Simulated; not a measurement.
## P_Sr (0) in a 54-atom cell of SrO (Fm-3m)

Wanted: the geometry of P_Sr at charge 0 in SrO (Fm-3m), and the states that it brings. We take a cell of 54 host atoms with 1 Sr taken out and 1 P put in.

Program: an electronic-structure code. Level of theory: plane-wave PAW DFT, r2SCAN; relaxation and single points of a defect supercell. Results are calculated unless marked as measured.

### Step 1. Set-up

The cell holds 54 atoms: 26 Sr, 27 O and 1 P. Cell: a = 10.947 Å, b = 10.947 Å, c = 10.947 Å, α = 60.0°, β = 60.0°, γ = 60.0°. It derives from SrO (space group Fm-3m). Nearest the centre at fractional (0.500, 0.500, 0.500): P27 at 0.00 Å, O30 at 2.58 Å, O36 at 2.58 Å, O52 at 2.58 Å, O48 at 2.58 Å, O46 at 2.58 Å, O34 at 2.58 Å, Sr11 at 3.65 Å.

As a file:

```xyz
54
Lattice="0.0000 7.7404 7.7404 7.7404 0.0000 7.7404 7.7404 7.7404 0.0000" Properties=species:S:1:pos:R:3 pbc="T T T"
Sr    2.5801    2.5801    2.5801
O     0.0000    0.0000    0.0000
Sr    5.1603    5.1603    2.5801
O     2.5801    2.5801    0.0000
Sr    7.7404    7.7404    2.5801
O     5.1603    5.1603    0.0000
Sr    5.1603    2.5801    5.1603
O     2.5801    0.0000    2.5801
Sr    7.7404    5.1603    5.1603
O     5.1603    2.5801    2.5801
Sr   10.3205    7.7404    5.1603
O     7.7404    5.1603    2.5801
Sr    7.7404    2.5801    7.7404
O     5.1603    0.0000    5.1603
Sr   10.3205    5.1603    7.7404
O     7.7404    2.5801    5.1603
Sr   12.9007    7.7404    7.7404
O    10.3205    5.1603    5.1603
Sr    2.5801    5.1603    5.1603
O     0.0000    2.5801    2.5801
Sr    5.1603    7.7404    5.1603
O     2.5801    5.1603    2.5801
Sr    7.7404   10.3205    5.1603
O     5.1603    7.7404    2.5801
Sr    5.1603    5.1603    7.7404
O     2.5801    2.5801    5.1603
P     7.7404    7.7404    7.7404
O     5.1603    5.1603    5.1603
Sr   10.3205   10.3205    7.7404
O     7.7404    7.7404    5.1603
Sr    7.7404    5.1603   10.3205
O     5.1603    2.5801    7.7404
Sr   10.3205    7.7404   10.3205
O     7.7404    5.1603    7.7404
Sr   12.9007   10.3205   10.3205
O    10.3205    7.7404    7.7404
Sr    2.5801    7.7404    7.7404
O     0.0000    5.1603    5.1603
Sr    5.1603   10.3205    7.7404
O     2.5801    7.7404    5.1603
Sr    7.7404   12.9007    7.7404
O     5.1603   10.3205    5.1603
Sr    5.1603    7.7404   10.3205
O     2.5801    5.1603    7.7404
Sr    7.7404   10.3205   10.3205
O     5.1603    7.7404    7.7404
Sr   10.3205   12.9007   10.3205
O     7.7404   10.3205    7.7404
Sr    7.7404    7.7404   12.9007
O     5.1603    5.1603   10.3205
Sr   10.3205   10.3205   12.9007
O     7.7404    7.7404   10.3205
Sr   12.9007   12.9007   12.9007
O    10.3205   10.3205   10.3205
```

The host's dielectric constants go in as inputs: 3.86 for the electrons alone, 21.43 with the ions, computed on the host (DFPT, PBEsol, on the r2SCAN cell), and a cell off the functional's own equilibrium shifts the ionic part.

The cell's shortest repeat is 10.9 Å.

Spin is on, and the cell's moment is fixed at 1 μB.

### Step 2. Relaxation, r2SCAN

Each atom starts 0.05 Å or so off its site in a random direction: a symmetric start keeps its symmetry, and would miss off-centre moves and Jahn–Teller distortions. Forces are taken at one point at (¼, ¼, ¼). The electron count is odd, so at least one spin is unpaired; this run locks the moment at 1 μB.

The input, q0_M1.relax/input.yaml:

```yaml
crystal:
  lattice:
    - [0.0, 2.58013597, 2.58013597]
    - [2.58013597, 0.0, 2.58013597]
    - [2.58013597, 2.58013597, 0.0]
  atoms:
    - { symbol: Sr, position: [0.5, 0.5, 0.5] }
    - { symbol: O, position: [0.0, 0.0, 0.0] }
  supercell: [3, 3, 3]
  defects: [{ substitution: { at: 26, symbol: P } }]
basis:
  ecutwfc: 500
  xc_grid: 2
hamiltonian:
  xc: r2scan
  pseudopotentials: { kind: paw, paw: { folder: soft_1 } }
kpoints:
  mp_grid: { grid: [1, 1, 1], shift: [0.25, 0.25, 0.25] }
magnetization:
  spin_polarized: true
  initial_magnetization: 1
  spin_locking: { lock_magnetization: hard }
scf:
  occupations: { method: fixed }
  max_iter: 80
output:
  forces: true
  charged_corrections: { epsilon: 3.86, static_epsilon: 21.43 }
relax:
  f_tol: 0.02
  max_steps: 80
  random_displacement: { amplitude: 0.05, seed: 1219 }
checkpoint:
  write: "../q0_M1.relax.run"
  compress: false
  write_wavefunctions: true
  write_every: 100000
```

Command:

```sh
> dft run input.yaml --threads 4 --pin off --max-ram 15073MiB --backend cpu --events-out ev --progress --plain --runs-dir out
```

Numbers of over 12 decimals in the logs are rounded to 6 here.

The log of the run:

```text
[... repeated set-up lines and file paths are left out, and long positions are rounded to six places ...]
Warning: This run holds its total moment fixed (magnetization.spin_locking.lock_magnetization: hard) and mixes its density by anderson or broyden (scf.mixing.algorithm, typed or taken by auto). [...]
Engine: dft, aarch64-unknown-linux-gnu
Pseudopotentials: kind: paw
Pseudopotential: Sr, paw, valence charge 10, recommended cutoff 500 eV (meta_gga), soft_1/Sr.paw
Pseudopotential: O, paw, valence charge 6, recommended cutoff 500 eV (meta_gga), soft_1/O.paw
Pseudopotential: P, paw, valence charge 5, recommended cutoff 500 eV (meta_gga), soft_1/P.paw
Functional definition: r2SCAN
  parameter k0 = 0.174
  parameter k1 = 0.065
  parameter a1 = 4.9479
  exchange = r2scan_x(k0 = k0, k1 = k1, a1 = a1)
  correlation = r2scan_c
Crystal: 54 atoms, lattice volume = 927.516 Å³
Basis set: ecut = 500 eV, 23505 PW (Γ), exchange–correlation on 160×160×160 points (8 copies of the dense FFT grid, shifted against one another)
Bands: 268, of which v1, the nominal top of the filled ones, is band 214 counted from 1 (213 counted from 0)
Symmetry: 1 space group operations
k-points: 1
Non-local potential: Sr, projectors of the file, l = 0: 3, l = 1: 2, l = 2: 2
Non-local potential: O, projectors of the file, l = 0: 2, l = 1: 2, l = 2: 1
Non-local potential: P, projectors of the file, l = 0: 2, l = 1: 2, l = 2: 1
PAW form: soft (Blöchl's): semilocal exchange-correlation on the pseudo side does not see the compensation charge
PAW frozen core: Sr, regenerated for the run's functional (the file was generated under x = pbe(κ = 0.804, μ = 0.219515), c = pbe(β = 0.066725))
PAW frozen core: O, regenerated for the run's functional (the file was generated under x = pbe(κ = 0.804, μ = 0.219515), c = pbe(β = 0.066725))
PAW frozen core: P, regenerated for the run's functional (the file was generated under x = pbe(κ = 0.804, μ = 0.219515), c = pbe(β = 0.066725))
PAW one-centre angular grid: Sr, 302 points (default); XC on 160 Gauss nodes
PAW one-centre angular grid: O, 302 points (default); XC on 160 Gauss nodes
PAW one-centre angular grid: P, 302 points (default); XC on 160 Gauss nodes
Initial density: superposition of atomic densities (chi_scale 0.1, normalization cell, long waves kept (reshape's long-wave potential 0.27 eV rms))
Starting moments: Σ|m| = 1 μB on 54 of 54 sites
Initial wavefunctions: pseudopotential atomic-orbital guess
Functional: x = r2scan, c = r2scan; τ floored in thin density (d = 2e-4 eV/Å³)
SCF iter   1: F=—  HF=-108634.875702 eV  |F-HF|=—  |Δ(HF+E_count)|=         —  Δρ=3.86e-2 (↑3.86e-2 ↓3.82e-2)  dr2=7.64e1  dr2_τ=5.35e-1  dr2_m=7.65e-3  M=1.000 μB ∫|m|=1.028 μB  β_m=1.20  ethr=3.10e-3  ⟨swp⟩=15.0  Hψ=3685  notcnv=0  defer=103
preconditioner: auto → Resta (q_TF=auto, 2.397 Å⁻¹)  ε∞=3.2  [insulator: Δε(μ)=0.042 eV  Ē_g=15.930 eV  n_scr=180 (ndim 8)  ℏωp=23.6 eV  f_vac=0.000  ε∞_Penn≈3.2]
spin=Collinear: Resta preconditioning applied to the charge; magnetization (m = ρ↑ − ρ↓) channel mixes plain (no charge-response kernel on spin).
SCF iter   2: F=—  HF=-108625.753560 eV  |F-HF|=—  |Δ(HF+E_count)|=    9.12e0  Δρ=1.73e-2 (↑1.73e-2 ↓1.72e-2)  dr2=2.11e1  dr2_τ=1.79e-1  dr2_m=8.44e-4  M=1.000 μB ∫|m|=1.078 μB  β_m=1.20  ethr=3.10e-3  ⟨swp⟩=4.5  Hψ=1136  notcnv=0  defer=104  κ⁻¹=1.0e0(r=1)
SCF iter   3: F=—  HF=-108624.633898 eV  |F-HF|=—  |Δ(HF+E_count)|=    1.12e0  Δρ=1.23e-2 (↑1.23e-2 ↓9.98e-3)  dr2=4.41e0  dr2_τ=6.12e-2  dr2_m=1.93e-1  M=1.000 μB ∫|m|=1.192 μB  β_m=1.20  ethr=3.10e-3  ⟨swp⟩=4.0  Hψ=753  notcnv=0  defer=104  κ⁻¹=2.1e-1(r=2)
SCF iter   4: F=—  HF=-108625.598953 eV  |F-HF|=—  |Δ(HF+E_count)|=   9.65e-1  Δρ=7.67e-3 (↑7.67e-3 ↓7.52e-3)  dr2=2.45e0  dr2_τ=1.76e-2  dr2_m=5.53e-3  M=1.000 μB ∫|m|=1.186 μB  β_m=1.20  ethr=1.03e-3  ⟨swp⟩=3.0  Hψ=826  notcnv=0  defer=105  κ⁻¹=1.6e-2(r=3)
SCF iter   5: F=—  HF=-108625.995692 eV  |F-HF|=—  |Δ(HF+E_count)|=   3.97e-1  Δρ=3.73e-3 (↑3.73e-3 ↓3.70e-3)  dr2=4.09e-1  dr2_τ=5.33e-3  dr2_m=1.96e-2  M=1.000 μB ∫|m|=1.285 μB  β_m=1.20  ethr=5.75e-4  ⟨swp⟩=3.0  Hψ=942  notcnv=0  defer=105  κ⁻¹=4.5e-3(r=4)
SCF iter   6: F=—  HF=-108626.139787 eV  |F-HF|=—  |Δ(HF+E_count)|=   1.44e-1  Δρ=2.44e-3 (↑2.44e-3 ↓1.72e-3)  dr2=1.20e-1  dr2_τ=1.30e-3  dr2_m=5.35e-3  M=1.000 μB ∫|m|=1.195 μB  β_m=1.20  ethr=9.58e-5  ⟨swp⟩=3.0  Hψ=778  notcnv=0  defer=105  κ⁻¹=1.6e-3(r=5)
SCF iter   7: F=—  HF=-108626.170245 eV  |F-HF|=—  |Δ(HF+E_count)|=   3.05e-2  Δρ=2.07e-3 (↑2.07e-3 ↓1.26e-3)  dr2=8.12e-2  dr2_τ=5.73e-4  dr2_m=2.66e-3  M=1.000 μB ∫|m|=1.190 μB  β_m=1.20  ethr=2.80e-5  ⟨swp⟩=4.0  Hψ=871  notcnv=0  defer=105  κ⁻¹=2.6e-4(r=6)
SCF iter   8: F=—  HF=-108626.170235 eV  |F-HF|=—  |Δ(HF+E_count)|=   9.90e-6  Δρ=1.55e-3 (↑1.55e-3 ↓1.14e-3)  dr2=5.53e-2  dr2_τ=2.86e-4  dr2_m=9.41e-4  M=1.000 μB ∫|m|=1.204 μB  β_m=1.20  ethr=1.90e-5  ⟨swp⟩=3.5  Hψ=765  notcnv=0  defer=105  κ⁻¹=1.2e-4(r=7)
SCF iter   9: F=—  HF=-108626.161897 eV  |F-HF|=—  |Δ(HF+E_count)|=   8.34e-3  Δρ=6.45e-4 (↑5.23e-4 ↓6.45e-4)  dr2=8.90e-3  dr2_τ=8.59e-5  dr2_m=7.42e-4  M=1.000 μB ∫|m|=1.201 μB  β_m=1.20  ethr=1.30e-5  ⟨swp⟩=4.5  Hψ=874  notcnv=0  defer=105  κ⁻¹=3.4e-5(r=8)
SCF iter  10: F=—  HF=-108626.171047 eV  |F-HF|=—  |Δ(HF+E_count)|=   9.15e-3  Δρ=5.72e-4 (↑5.72e-4 ↓2.55e-4)  dr2=4.09e-3  dr2_τ=4.02e-5  dr2_m=6.02e-4  M=1.000 μB ∫|m|=1.186 μB  β_m=1.20  ethr=2.08e-6  ⟨swp⟩=3.0  Hψ=1092  notcnv=0  defer=105  κ⁻¹=3.7e-5(r=8)
SCF iter  11: F=—  HF=-108626.172774 eV  |F-HF|=—  |Δ(HF+E_count)|=   1.73e-3  Δρ=4.43e-4 (↑4.43e-4 ↓2.11e-4)  dr2=2.69e-3  dr2_τ=2.36e-5  dr2_m=2.83e-4  M=1.000 μB ∫|m|=1.188 μB  β_m=1.20  ethr=9.59e-7  ⟨swp⟩=3.0  Hψ=872  notcnv=0  defer=105  κ⁻¹=1.0e-4(r=8)
SCF iter  12: F=—  HF=-108626.173843 eV  |F-HF|=—  |Δ(HF+E_count)|=   1.07e-3  Δρ=1.43e-4 (↑1.43e-4 ↓1.38e-4)  dr2=5.49e-4  dr2_τ=5.53e-6  dr2_m=1.52e-5  M=1.000 μB ∫|m|=1.185 μB  β_m=1.20  ethr=6.31e-7  ⟨swp⟩=4.0  Hψ=991  notcnv=0  defer=105  κ⁻¹=6.2e-5(r=8)
SCF iter  13: F=—  HF=-108626.173969 eV  |F-HF|=—  |Δ(HF+E_count)|=   1.27e-4  Δρ=6.17e-5 (↑5.53e-5 ↓6.17e-5)  dr2=7.05e-5  dr2_τ=9.45e-7  dr2_m=6.13e-6  M=1.000 μB ∫|m|=1.183 μB  β_m=1.20  ethr=1.29e-7  ⟨swp⟩=3.0  Hψ=987  notcnv=0  defer=105  κ⁻¹=2.1e-4(r=8)
SCF iter  14: F=—  HF=-108626.174024 eV  |F-HF|=—  |Δ(HF+E_count)|=   5.50e-5  Δρ=4.60e-5 (↑4.60e-5 ↓3.08e-5)  dr2=1.87e-5  dr2_τ=3.64e-7  dr2_m=5.54e-6  M=1.000 μB ∫|m|=1.182 μB  β_m=1.20  ethr=1.65e-8  ⟨swp⟩=3.0  Hψ=973  notcnv=0  defer=105  κ⁻¹=4.3e-4(r=8)
[...]
SCF iter   3: F=—  HF=-108629.513892 eV  |F-HF|=—  |Δ(HF+E_count)|=   3.26e-4  Δρ=1.97e-4 (↑1.97e-4 ↓1.92e-4)  dr2=6.99e-4  dr2_τ=1.37e-5  dr2_m=3.97e-6  M=1.000 μB ∫|m|=1.185 μB  β_m=1.20  ethr=4.08e-7  ⟨swp⟩=3.5  Hψ=980  notcnv=0  defer=105  κ⁻¹=1.9e-2(r=2)
SCF iter   4: F=—  HF=-108629.514062 eV  |F-HF|=—  |Δ(HF+E_count)|=   1.70e-4  Δρ=7.82e-5 (↑6.63e-5 ↓7.82e-5)  dr2=1.19e-4  dr2_τ=1.79e-6  dr2_m=2.49e-6  M=1.000 μB ∫|m|=1.185 μB  β_m=1.20  ethr=1.64e-7  ⟨swp⟩=3.5  Hψ=983  notcnv=0  defer=104  κ⁻¹=2.2e-3(r=3)
SCF iter   5: F=—  HF=-108629.514114 eV  |F-HF|=—  |Δ(HF+E_count)|=   5.21e-5  Δρ=3.20e-5 (↑2.73e-5 ↓3.20e-5)  dr2=2.71e-5  dr2_τ=2.87e-7  dr2_m=7.20e-7  M=1.000 μB ∫|m|=1.185 μB  β_m=1.20  ethr=2.79e-8  ⟨swp⟩=3.0  Hψ=900  notcnv=0  defer=104  κ⁻¹=9.9e-4(r=4)
SCF iter   6: F=—  HF=-108629.515846 eV  |F-HF|=—  |Δ(HF+E_count)|=   1.73e-3  Δρ=1.23e-5 (↑1.23e-5 ↓1.21e-5)  dr2=4.28e-6  dr2_τ=6.12e-8  dr2_m=6.99e-8  M=1.000 μB ∫|m|=1.185 μB  β_m=1.20  ethr=6.36e-9  ⟨swp⟩=3.5  Hψ=1030  notcnv=0  defer=104  κ⁻¹=1.5e-4(r=5)
SCF iter   7: F=—  HF=-108629.515848 eV  |F-HF|=—  |Δ(HF+E_count)|=   1.37e-6  Δρ=7.01e-6 (↑6.46e-6 ↓7.01e-6)  dr2=1.15e-6  dr2_τ=1.88e-8  dr2_m=1.92e-8  M=1.000 μB ∫|m|=1.185 μB  β_m=1.20  ethr=1.00e-9  ⟨swp⟩=2.0  Hψ=817  notcnv=0  defer=104  κ⁻¹=3.0e-5(r=6)
SCF iter   8: F=—  HF=-108629.515849 eV  |F-HF|=—  |Δ(HF+E_count)|=   7.87e-7  Δρ=2.71e-6 (↑2.71e-6 ↓2.63e-6)  dr2=1.41e-7  dr2_τ=3.00e-9  dr2_m=1.70e-9  M=1.000 μB ∫|m|=1.185 μB  β_m=1.20  ethr=2.70e-10  ⟨swp⟩=3.0  Hψ=902  notcnv=0  defer=104  κ⁻¹=3.0e-6(r=7)
SCF iter   9: F=—  HF=-108629.515849 eV  |F-HF|=—  |Δ(HF+E_count)|=   8.38e-8  Δρ=1.36e-6 (↑1.36e-6 ↓1.26e-6)  dr2=3.15e-8  dr2_τ=7.12e-10  dr2_m=1.04e-9  M=1.000 μB ∫|m|=1.185 μB  β_m=1.20  ethr=2.34e-11  ⟨swp⟩=4.5  Hψ=1564  notcnv=0  κ⁻¹=1.1e-6(r=8)
SCF iter  10: F=-108629.515849 eV  HF=-108629.515849 eV  |F-HF|=2.69e-9  |Δ(HF+E_count)|=   2.49e-8  Δρ=4.51e-7 (↑4.35e-7 ↓4.51e-7)  dr2=4.81e-9  dr2_τ=7.92e-11  dr2_m=6.95e-11  M=1.000 μB ∫|m|=1.185 μB  ethr=7.38e-12  ⟨swp⟩=4.0  Hψ=1429  notcnv=0
SCF 13 converged in 10 iterations: F = -108629.515849 eV  dr2 = 4.81e-9
relax step  13: F+E_penalty+E_count = -108629.51584869 eV  Δ(F+E_penalty+E_count) = -2.229e-3 eV  max|allowed force component| = 1.637e-2 eV/Å  Δτ_max = 0.0396 Å  (10 SCF iters, accepted)
NSCF: frozen V_eff on 1 k-points
the band table was solved once a step of the walk had ended and its energy, with any forces and stress, was formed, with the checks that follow a solve (2863 applications of the Hamiltonian). They found nothing against the state; [...]
iter 1 solved again at ethr=1.16e-12 eV; its pass at ethr=3.10e-3 eV (dr2=4.95e-9 eV) is discarded
SCF iter   1: F=—  HF=-108629.515849 eV  |F-HF|=—  |Δ(HF+E_count)|=         —  Δρ=4.51e-7 (↑4.35e-7 ↓4.51e-7)  dr2=4.82e-9  dr2_τ=7.90e-11  dr2_m=6.98e-11  M=1.000 μB ∫|m|=1.185 μB  β_m=1.20  ethr=1.16e-12  ⟨swp⟩=2.0  Hψ=1921  notcnv=0
SCF iter   2: F=-108629.515849 eV  HF=-108629.515849 eV  |F-HF|=1.78e-9  |Δ(HF+E_count)|=   1.50e-9  Δρ=3.24e-7 (↑3.18e-7 ↓3.24e-7)  dr2=2.69e-9  dr2_τ=3.57e-11  dr2_m=6.45e-12  M=1.000 μB ∫|m|=1.185 μB  ethr=1.13e-12  ⟨swp⟩=3.0  Hψ=1006  notcnv=0
SCF 14 converged in 2 iterations: F = -108629.515849 eV  dr2 = 2.69e-9
NSCF: frozen V_eff on 1 k-points
the band table was solved once a step of the walk had ended and its energy, with any forces and stress, was formed, with the checks that follow a solve (1924 applications of the Hamiltonian). They found nothing against the state; [...]
SCF converged after 2 iterations
Stability not checked: this state was not tested for a lower state beside it, because the mixer in use, unlike msr1, does not test its closes by its own steps (another_mixer; see scf.mixing.algorithm and scf.lower_state_search)
Magnetization: 1.0000 μB (214.0000 up, 213.0000 down)
Absolute magnetization: 1.1870 μB (∫|ρ↑−ρ↓|, with the PAW one-centre terms)
Spin contamination: 0.0111 ħ² per cell (⟨S²⟩ above its minimum at these occupations)
Per-site moments (μB) at R_I (Å): [(5.818000669398532e-6, 1.059247), (0.000713805, 1.020249), (3.930267186843718e-5, 1.061785), [... 51 left out ...]
Free energy (F): -108629.515849 eV
Harris-Foulkes:  -108629.515849 eV  (|F-HF|=1.78e-9)
Internal energy: -108629.515849 eV  (E = F + TS)
E sigma→0 (E₀):  -108629.515849 eV
Fermi energy:    9.722176 (↑ 9.722176, ↓ 7.889786) eV
--- Per-component energies (eV) ---
  E_band       = -1922.161014
  E_kinetic    = 10789.740386
  E_local      = -23988.339224  (includes V_loc(G=0)·N_el)
  E_nonlocal   = 7473.859978
  E_hartree    = 6532.082694
  E_xc         = -6329.915014
  E_vxc        = -7341.084439  (∫ρ·V_xc dr)
  E_paw        = -75514.738907  (= ΣΔE_a)
  E_vpaw       = -2342.185015  (= ΣTr[D̂ρ^β])
  E_aug_tail   = 0.007226  (compensation charges beyond the density's cutoff)
  E_vtau       = 421.674539  (kinetic-family band-sum trace: ∫τ·v_τ [+ j·A + Jᵃ·Aᵃ] dr)
  E_ewald      = -27587.462793
  E_core_change = -4.750194  (= ΣΔE_core)
  E_smearing   = -0.000000  (= −TS)
  E_closure    = 0.000000  (closes the sum)
  Σ components = -108629.515849   (vs F -108629.515849, Δ=0.00e0)
--- Forces (eV/Å), atoms counted from 1 ---
  atom   1  Sr     0.00028470    -0.00005863     0.00003365
  atom   2  O     -0.00853545     0.00028747     0.00004814
  [... 6 atoms left out ...]
  atom   9  Sr    -0.00021243    -0.00031713     0.00042787
  [... 1 atom left out ...]
  atom  11  Sr     0.00155095     0.00176242     0.00316121
  [... 3 atoms left out ...]
  atom  15  Sr     0.00055202     0.00325724     0.00149175
  [... 11 atoms left out ...]
  atom  27  P      0.00915901    -0.00073769     0.00133736
  [... 2 atoms left out ...]
  atom  30  O     -0.00046479    -0.00130081    -0.00292747
  [... 3 atoms left out ...]
  atom  34  O     -0.00004966    -0.00273580    -0.00135872
  [... 1 atom left out ...]
  atom  36  O     -0.00044524    -0.00695589    -0.00768193
  [... 9 atoms left out ...]
  atom  46  O     -0.00956699     0.00548335     0.00531599
  [... 1 atom left out ...]
  atom  48  O     -0.00478642    -0.00482373     0.01609675
  [... 3 atoms left out ...]
  atom  52  O     -0.00587320     0.01650078    -0.00585945
  [... 2 atoms left out ...]
  max |Σ_I F_I| component: 9.32e-3 eV/Å
--- Band table (eV) ---
  k-point 0 ↑: bands = ["-26.2251", "-26.1955", "-26.1578", "-26.1342", [... 260 left out ...] "15.4165", "15.4571", "15.5203", "15.6479"]
  k-point 0 ↓: bands = ["-26.2243", "-26.1947", "-26.1578", "-26.1342", [... 260 left out ...] "15.4403", "15.4672", "15.5394", "15.6639"]
--- Relaxed structure (13 steps of the walk, 11 accepted, 0 SCFs on fresh bases) ---
  F+E_penalty+E_count = -108629.51584869 eV   max|allowed force component| = 1.637e-2 eV/Å
  atoms:
    - { symbol: Sr, position: [0.167808, 0.166147, 0.165676] }
    - { symbol: O, position: [-0.013378, 0.000106, -0.000394] }
    [... 6 atoms left out ...]
    - { symbol: Sr, position: [0.184847, 0.500079, 0.499668] }
    [... 1 atom left out ...]
    - { symbol: Sr, position: [0.173741, 0.501046, 0.826159] }
    [... 3 atoms left out ...]
    - { symbol: Sr, position: [0.173702, 0.826643, 0.500600] }
    [... 11 atoms left out ...]
    - { symbol: P, position: [0.567910, 0.500244, 0.500114] }
    [... 2 atoms left out ...]
    - { symbol: O, position: [0.320575, 0.316716, 0.683032] }
    [... 3 atoms left out ...]
    - { symbol: O, position: [0.320588, 0.683442, 0.316287] }
    [... 1 atom left out ...]
    - { symbol: O, position: [0.305794, 0.689010, 0.688474] }
    [... 9 atoms left out ...]
    - { symbol: O, position: [0.684005, 0.311413, 0.310901] }
    [... 1 atom left out ...]
    - { symbol: O, position: [0.658666, 0.375767, 0.623439] }
    [... 3 atoms left out ...]
    - { symbol: O, position: [0.658489, 0.623693, 0.375554] }
    [... 2 atoms left out ...]
```

Elapsed: 11 min, on 4 threads of Arm Neoverse V1, shared host; peak memory 3.8 GiB; 44 min of CPU time.

Relaxation path:

| step | energy less that of the first step (eV) | largest force component (eV/Å) |
| --- | --- | --- |
| 1 | 0.0000 | 0.7230 |
| 2 | 0.0661 | 1.0549 |
| 3 | -0.6727 | 0.7359 |
| 4 | -1.0186 | 0.8311 |
| 5 | -1.4452 | 1.2061 |
| 6 | -2.1866 | 1.2497 |
| 7 | -2.7960 | 1.7014 |
| 8 | -3.2346 | 1.0441 |
| 9 | -3.3075 | 0.6270 |
| 10 | -3.3380 | 0.0994 |
| 11 | -3.3395 | 0.1073 |
| 12 | -3.3340 | 0.2001 |
| 13 | -3.3417 | 0.0164 |

Relaxation steps 2, 12 were tried and not accepted.

The atoms that moved most (Å, from the sites as typed, ahead of the random displacement, the mean shift of all atoms taken out):

| atom | dx | dy | dz | length |
| --- | --- | --- | --- | --- |
| P27 | 0.005 | 0.527 | 0.524 | 0.743 |
| O52 | -0.003 | 0.264 | -0.399 | 0.478 |
| O48 | -0.004 | -0.396 | 0.263 | 0.476 |
| O36 | 0.344 | -0.044 | -0.044 | 0.350 |
| O46 | -0.341 | -0.039 | -0.039 | 0.345 |
| Sr45 | -0.001 | 0.185 | 0.186 | 0.262 |
| O30 | 0.000 | 0.028 | -0.231 | 0.232 |
| O34 | 0.000 | -0.230 | 0.028 | 0.232 |

The largest force component ends at 0.0164 eV/Å, within the tolerance of 0.02 eV/Å. The energy fell by 3.34 eV, counted from the randomly displaced start.

Neighbours of P27 at the end:

| atom | distance (Å) |
| --- | --- |
| O52 | 1.677 |
| O48 | 1.678 |
| O36 | 3.028 |
| O46 | 3.033 |
| Sr45 | 3.168 |
| Sr29 | 3.348 |
| Sr33 | 3.350 |
| Sr39 | 3.358 |
| Sr43 | 3.359 |
| O30 | 3.372 |
| O34 | 3.374 |

Among the atoms that came to bonding distance: O48–P27 1.68 Å (from 2.58); O52–P27 1.68 Å (from 2.58).

(Continued in part 2 of 2.)

[Logs are printed without paths, hosts, clocks, repeated set-up lines and the standing remarks that a program may print on its own settings, such as how far it seeks lower states.]

[Hosts, paths, dates, database ids (printed as entryN), source tags and the programs' standing remarks are cut or masked in the printed files.]

[A defect's name tells the site on which it was built; relaxed atoms can leave that site.]

[For some hosts the program warned that the k-mesh of the response run may be too coarse for force constants and the static dielectric constant; such warnings are not shown here.]
